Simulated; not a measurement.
# The substitutional impurity Co_Li in LiF (Fm-3m) at charge +2, part 2 of 2

One charge state (+2) of a substitutional impurity in LiF (Fm-3m), run in a cell of 54 host atoms with 1 Li taken out and 1 Co put in.

Plane-wave PAW DFT, PBEsol; relaxation and single points of a defect supercell at fixed charge in a uniform background.

So far: Set-up; Relaxing the atoms, PBEsol.

### Step 2. Relaxing the atoms, PBEsol (continued)

Level of this step: plane-wave PAW DFT, PBEsol; relaxation of all atoms of a defect supercell at fixed charge in a uniform background; PAW set soft_1.

Relaxation path:

```
step  energy less that of the first step (eV)  largest force component (eV/Å)
   1                                   0.0000                          1.7196
   2                                  -1.1095                          1.8345
   3                                  -1.8869                          1.5820
   4                                  -2.0845                          0.1825
   5                                  -2.0964                          0.0574
   6                                  -2.0861                          0.2392
   7                                  -2.1014                          0.0180
```

Relaxation step 6 was tried and not accepted.

The atoms that moved most (Å, from the sites as typed, ahead of the random displacement, the mean shift of all atoms taken out):

```
atom      dx      dy      dz  length
 F46  -0.004  -0.176  -0.003   0.176
 F32   0.002   0.175   0.004   0.175
Li39   0.086   0.001   0.088   0.123
Li13  -0.088  -0.001   0.086   0.123
Li45  -0.085  -0.001  -0.087   0.122
Li49  -0.097  -0.073  -0.003   0.121
Li35   0.087   0.000  -0.084   0.121
Li33  -0.001  -0.073  -0.096   0.121
```

The largest force component ends at 0.0180 eV/Å, within the tolerance of 0.02 eV/Å. The energy fell by 2.10 eV, counted from the randomly displaced start.

Neighbours of Co51 at the end:

```
atom  distance (Å)
 F32         1.828
 F46         1.828
 F50         1.910
 F28         1.911
 F44         1.912
 F34         1.913
Li37         2.950
 Li9         2.951
Li15         2.952
Li49         2.952
Li21         2.952
Li47         2.952
Li53         2.953
Li33         2.953
Li13         2.954
Li45         2.955
```

### Step 3. Levels and charges at this geometry

Defect states can disperse in a cell of this size, so the energy is taken again at a 2×2×2 shifted mesh, on the relaxed structure. This run also reports how far each state near the gap is spread, and the spin density at the nuclei.

The sampling is now a 2×2×2 shifted mesh.

qp2_M2.point/input.yaml reads:

```yaml
crystal:
  checkpoint: "../qp2_M2.relax.run"
  host: checkpoint
total_charge: 2
basis:
  ecutwfc: 420
  xc_grid: 2
hamiltonian:
  xc: pbesol
  pseudopotentials: { kind: paw, paw: { folder: soft_1 }, xc_functional: pbe }
kpoints:
  mp_grid: { grid: [2, 2, 2], shift: [0.5, 0.5, 0.5] }
magnetization:
  spin_polarized: true
  initial_magnetization: 2
  spin_locking: { lock_magnetization: hard }
scf:
  occupations: { method: fermi_dirac, width: 0.01 }
  max_iter: 80
output:
  forces: true
  eigenvalues: true
  charged_corrections:
    epsilon: 2.09
    static_epsilon: 9.46
    defect_position: [0.666667, 0.666667, 0.333333]
  eigenstates: { localisation: true }
  populations: true
  efg: {}
checkpoint:
  read: "../qp2_M2.relax.run"
  write: "../qp2_M2.point.run"
  compress: false
  write_wavefunctions: false
  write_every: 100000
```

The run is started by

```sh
> dft run input.yaml --threads 4 --pin off --max-ram 7536MiB --backend cpu --events-out ev --progress --plain --runs-dir out
```

Numbers of over 12 decimals in the logs are rounded to 6 here.

Output:

```text
[...]
crystal.checkpoint: the structure is that of <dir>, a `relax` run, at its step 7: its result, under pbesol at a charge of 2 e; 54 atoms read, 1 with a starting moment; crystal.structure_sha256 for this input is
[...]
Crystal: 54 atoms, lattice volume = 434.138 Å³
Basis set: ecut = 420 eV, 8441 PW (Γ), exchange–correlation on 120×120×120 points (8 copies of the dense FFT grid, shifted against one another)
Bands: 196, of which v1, the nominal top of the filled ones, is band 141 counted from 1 (140 counted from 0)
Symmetry: 1 space group operations
[...]
k-points: 4 of 8 (time reversal used)
[...]
Stability of the state it starts from, as read at its close in the collinear treatment: not read negative (Ritz values of 1 − χ₀K, real part plus size of imaginary part, from 0.24 to 0.71, by its mixing steps under no symmetry); [...]
Starting moments: Σ|m| = 2 μB on 1 of 54 sites; this step starts from the density that it was given
[...]
iter 1 solved again at ethr=8.23e-7 eV; its pass at ethr=3.10e-3 eV (dr2=2.32e-3 eV) is discarded
[...]
SCF iter   7: F=-32071.324683 eV  HF=-32071.324683 eV  |F-HF|=1.10e-8  |Δ(HF+E_count)|=   1.86e-8  Δρ=1.98e-6 (↑1.67e-6 ↓1.98e-6)  dr2=2.74e-8  dr2_m=2.82e-9  M=2.000 μB ∫|m|=2.181 μB  ethr=3.55e-11  ⟨swp⟩=9.6  Hψ=6972  notcnv=0
SCF 1 converged in 7 iterations: F = -32071.324683 eV  dr2 = 2.74e-8
[...]
SCF converged after 7 iterations
[...]
Magnetization: 2.0000 μB (142.0000 up, 140.0000 down)
Absolute magnetization: 2.1772 μB (∫|ρ↑−ρ↓|, with the PAW one-centre terms)
[...]
Per-site moments (μB) at R_I (Å): [(0.000457197, 0.799207), (-0.000275259, 0.794835), (-2.8331564464443317e-8, 0.828340), [... 51 left out ...]
Free energy (F): -32071.324683 eV
[...]
Internal energy: -32071.324683 eV  (E = F + TS)
E sigma→0 (E₀):  -32071.324683 eV
Fermi energy:    3.070176 (↑ 3.202230, ↓ 3.069998) eV
[...]
--- Forces (eV/Å), atoms counted from 1 ---
  atom   1  Li     0.00195992    -0.00455855    -0.00208480
  atom   2  F     -0.00703944    -0.01077710    -0.00060651
  [... 6 atoms left out ...]
  atom   9  Li     0.00025757     0.00034557     0.00097194
  [... 18 atoms left out ...]
  atom  28  F     -0.00022062    -0.01032689    -0.01621683
  [... 3 atoms left out ...]
  atom  32  F     -0.01162227    -0.02076434    -0.01385943
  [... 1 atom left out ...]
  atom  34  F      0.01031864     0.01393567     0.00591340
  [... 9 atoms left out ...]
  atom  44  F     -0.01226214    -0.01492348     0.00368466
  atom  45  Li    -0.00144870     0.00646118     0.00223791
  atom  46  F      0.01573959     0.01962584     0.01453298
  atom  47  Li    -0.00168246     0.00076586    -0.00006796
  [... 2 atoms left out ...]
  atom  50  F     -0.00422667     0.01298277     0.01496284
  atom  51  Co     0.01053975     0.00132010    -0.01211538
  [... 3 atoms left out ...]
  max |Σ_I F_I| component: 3.10e-7 eV/Å
--- PAW observables at the nuclei: V_zz in 10²¹ V/m², potentials from the cell's mean, atoms counted from 1 ---
  [... 16 lines on atoms farther from the defect left out ...]
  atom   9  Li V_zz =    -0.074983   η = 0.6791   by run symmetry: allowed
            electrostatic potential = -167.169453 V   contact ρ = 92.991416 e/Å³   contact ρ_s (e/Å³): all electrons -0.000396, valence -0.000395
  [... 36 lines on atoms farther from the defect left out ...]
  atom  28  F  V_zz =    +8.648113   η = 0.3696   by run symmetry: allowed
[...]
atom  32  F  V_zz =   +14.982740   η = 0.0009   by run symmetry: allowed
[...]
atom  34  F  V_zz =    +8.571918   η = 0.3685   by run symmetry: allowed
[...]
atom  44  F  V_zz =    +8.577558   η = 0.3725   by run symmetry: allowed
[...]
atom  45  Li V_zz =    -0.077651   η = 0.8015   by run symmetry: allowed
[...]
atom  46  F  V_zz =   +14.972430   η = 0.0009   by run symmetry: allowed
[...]
atom  47  Li V_zz =    -0.075445   η = 0.6595   by run symmetry: allowed
[...]
atom  50  F  V_zz =    +8.652390   η = 0.3730   by run symmetry: allowed
[...]
atom  51  Co V_zz =    -7.375756   η = 0.0277   by run symmetry: allowed
[...]
--- Charged-cell corrections in eV (Makov–Payne, q = +2.000 e, ε = 2.090 of the electrons, 9.460 with the ions) ---
[...]
E_corr1          = +5.256127  (monopole, q²α_M/2εL)
  F Makov-Payne    = n/a  (the rows are of the electrons' constant alone; dft place-levels tells what screens the charge)
[...]
--- Band table (eV; the first three rows and the last of 8) ---
[...]
[... further k-points left out ...]
--- Löwdin populations: 54 sites ---
  site symbol       q [e]    m [muB]
     0     Li      2.2112     0.0006
     1      F      7.7139    -0.0003
  [... 6 atoms left out ...]
     8     Li      2.2176    -0.0000
  [... 18 atoms left out ...]
    27      F      7.5875     0.0918
  [... 3 atoms left out ...]
    31      F      7.5365    -0.0351
  [... 1 atom left out ...]
    33      F      7.5888     0.0926
  [... 9 atoms left out ...]
    43      F      7.5886     0.0928
    44     Li      2.2177     0.0002
    45      F      7.5366    -0.0350
    46     Li      2.2176    -0.0000
  [... 2 atoms left out ...]
    49      F      7.5872     0.0921
    50     Co     15.4565     1.6876
  [... 3 atoms left out ...]
  spilling = 0.005425 (of n_electrons = 282.000000)
```

The job ended after 70 s (4 threads of Arm Neoverse V1, shared host; peak memory 2 GiB).

The column dr2 measures how far the density is from self-consistency, as an energy; F and HF (Harris–Foulkes) agree once it is small.

Under PBEsol at a 2×2×2 shifted mesh the largest force component on this structure is 0.02 eV/Å.

States next to the filling edge at the first k-point, on the run's own zero (eigenstates.tsv). The participation number counts the atoms that a state is spread over, of 54; bands count from 0.

```
spin  band  energy (eV)  occupation  participation  largest share on  share
down   134        1.408        1.00           16.1               F26   0.09
down   135        1.410        1.00           15.8               F12   0.11
down   136        1.453        1.00           21.4               F52   0.06
down   137        1.458        1.00           19.7               F26   0.08
down   138        2.862        1.00            1.5              Co51   0.80
down   139        2.866        1.00            1.6              Co51   0.80
down   140        3.265        0.00            1.4              Co51   0.83
down   141        4.748        0.00            1.9              Co51   0.71
down   142        4.840        0.00            1.8              Co51   0.73
down   143       10.346        0.00           39.1              Co51   0.06
down   144       11.617        0.00           49.9               F32   0.04
  up   136        1.411        1.00           16.6               F12   0.09
  up   137        1.450        1.00           21.1               F52   0.06
  up   138        1.460        1.00           21.0               F26   0.07
  up   139        1.940        1.00            2.1              Co51   0.68
  up   140        1.955        1.00            2.2              Co51   0.66
  up   141        2.847        1.00            2.7              Co51   0.58
  up   142        3.588        0.00            2.4              Co51   0.62
  up   143       10.278        0.00           36.2              Co51   0.07
  up   144       11.589        0.00           49.8               F32   0.03
  up   145       12.076        0.00           39.2               F32   0.06
  up   146       12.122        0.00           47.2                F6   0.04
```

Under PBEsol at the first k-point of a 2×2×2 shifted mesh, the highest filled state is spin down, spread over 2 of 54 atoms, and the lowest empty one, 0.40 eV above it, is spin down, spread over 1 of 54 atoms.

Valence electrons by atom (Löwdin), nearest atoms first, with the excess over far atoms of the same element, which can also hold differences between inequivalent host sites (the log counts sites from 0):

```
atom  distance from the centre (Å)  electrons  excess
Co51                          0.01     15.456       -
 F46                          1.83      7.537  -0.178
 F32                          1.83      7.537  -0.178
 F28                          1.91      7.587  -0.127
 F44                          1.91      7.589  -0.126
 F34                          1.91      7.589  -0.126
 F50                          1.91      7.587  -0.127
Li47                          2.95      2.218   0.004
```

The largest moments in the atoms' spheres: Co51 1.58, F44 0.08, F34 0.08, F50 0.08, F28 0.08, F32 -0.03 μB.

Isotropic hyperfine couplings from the contact spin densities (Fermi contact term with core polarisation, no dipolar part), the largest:

```
atom  isotope  distance from the centre (Å)  contact spin density (e/Å³)  A (MHz)
Co51     59Co                          0.01                        -2.19   -172.0
 F44      19F                          1.91                        0.384    119.9
 F34      19F                          1.91                        0.384    119.8
 F28      19F                          1.91                        0.380    118.4
 F50      19F                          1.91                        0.380    118.3
 F32      19F                          1.83                       0.0435     13.5
 F46      19F                          1.83                       0.0435     13.5
 F38      19F                          4.48                      0.00435      1.4
 F22      19F                          4.48                      0.00430      1.3
 F18      19F                          4.48                      0.00429      1.3
```

From the caveats of place-levels on the PBEsol run of this state at a 2×2×2 shifted mesh, each cut to its opening words:

- charge +2 (2 μB): it parts from the run that its charge is read beside by 2 carriers, of which the mean alone is read, by its potential at epsilon 2.09, taken for that of held [...]
- charge +2 (2 μB): its alignment with the host at atomic sites is doubtful: the cell is too small to show whether the defect's potential has decayed: take a larger one

### Step 4. Results

```json
{
  "charge": "+2",
  "total moment": "2.00 μB, locked in the input",
  "energy over the lowest state of this charge, uncorrected": "0.58 eV",
  "energy gained in the first finished relaxation of this state as set up": "2.10 eV, from the randomly displaced start",
  "largest displacement from the ideal sites": "0.18 Å",
  "neighbours of Co51": "F 1.83, F 1.83, F 1.91, F 1.91, F 1.91, F 1.91 Å",
  "correction by place-levels, image charge and alignment (PBEsol)": "2.03 eV",
  "move of Co51 off its site": "0.00 Å",
  "highest filled state at the first k-point": "spin down, spread over 2 of 54 atoms",
  "lowest empty state at the first k-point": "0.40 eV above it, spin down, spread over 1 of 54 atoms",
  "largest moment in an atom's sphere": "1.58 μB on Co51",
  "largest contact hyperfine coupling": "-172 MHz (59Co, Co51)"
}
```

In words: At charge +2 the cell relaxes by 2.10 eV from its start (a figure that depends in part on that start) in its first finished relaxation; after the last one (PBEsol) atoms stand up to 0.18 Å from the ideal sites; at the first k-point the highest filled state is spread over 2 of 54 atoms and the lowest empty one lies 0.40 eV above it. place-levels (PBEsol) holds charge +2 at 0 μB (lowest), 4 μB (0.59 eV over the lowest) and 2 μB (0.62 eV over the lowest), and puts (+2/+1) at 1.93 eV above the valence top, with a gap of 9.06 eV. Another run of this charge, with another spin or start, lies 0.58 eV lower under PBEsol at a 2×2×2 shifted mesh, so this is not the ground state. The energy fell by 2.101 eV from the randomly displaced start; against the sites as typed, F46 ends farthest off, by 0.18 Å, once the mean shift is taken out. What this leaves open: the images are only 8.5 Å apart; PBEsol makes the gap too small and tends to spread out bound carriers.

[Logs are printed without paths, hosts, clocks, repeated set-up lines and the standing remarks that a program may print on its own settings, such as how far it seeks lower states.]

[Hosts, paths, dates, database ids (printed as entryN), source tags and the programs' standing remarks are cut or masked in the printed files.]

[A defect's name tells the site on which it was built; relaxed atoms can leave that site.]

[For some hosts the program warned that the k-mesh of the response run may be too coarse for force constants and the static dielectric constant; such warnings are not shown here.]
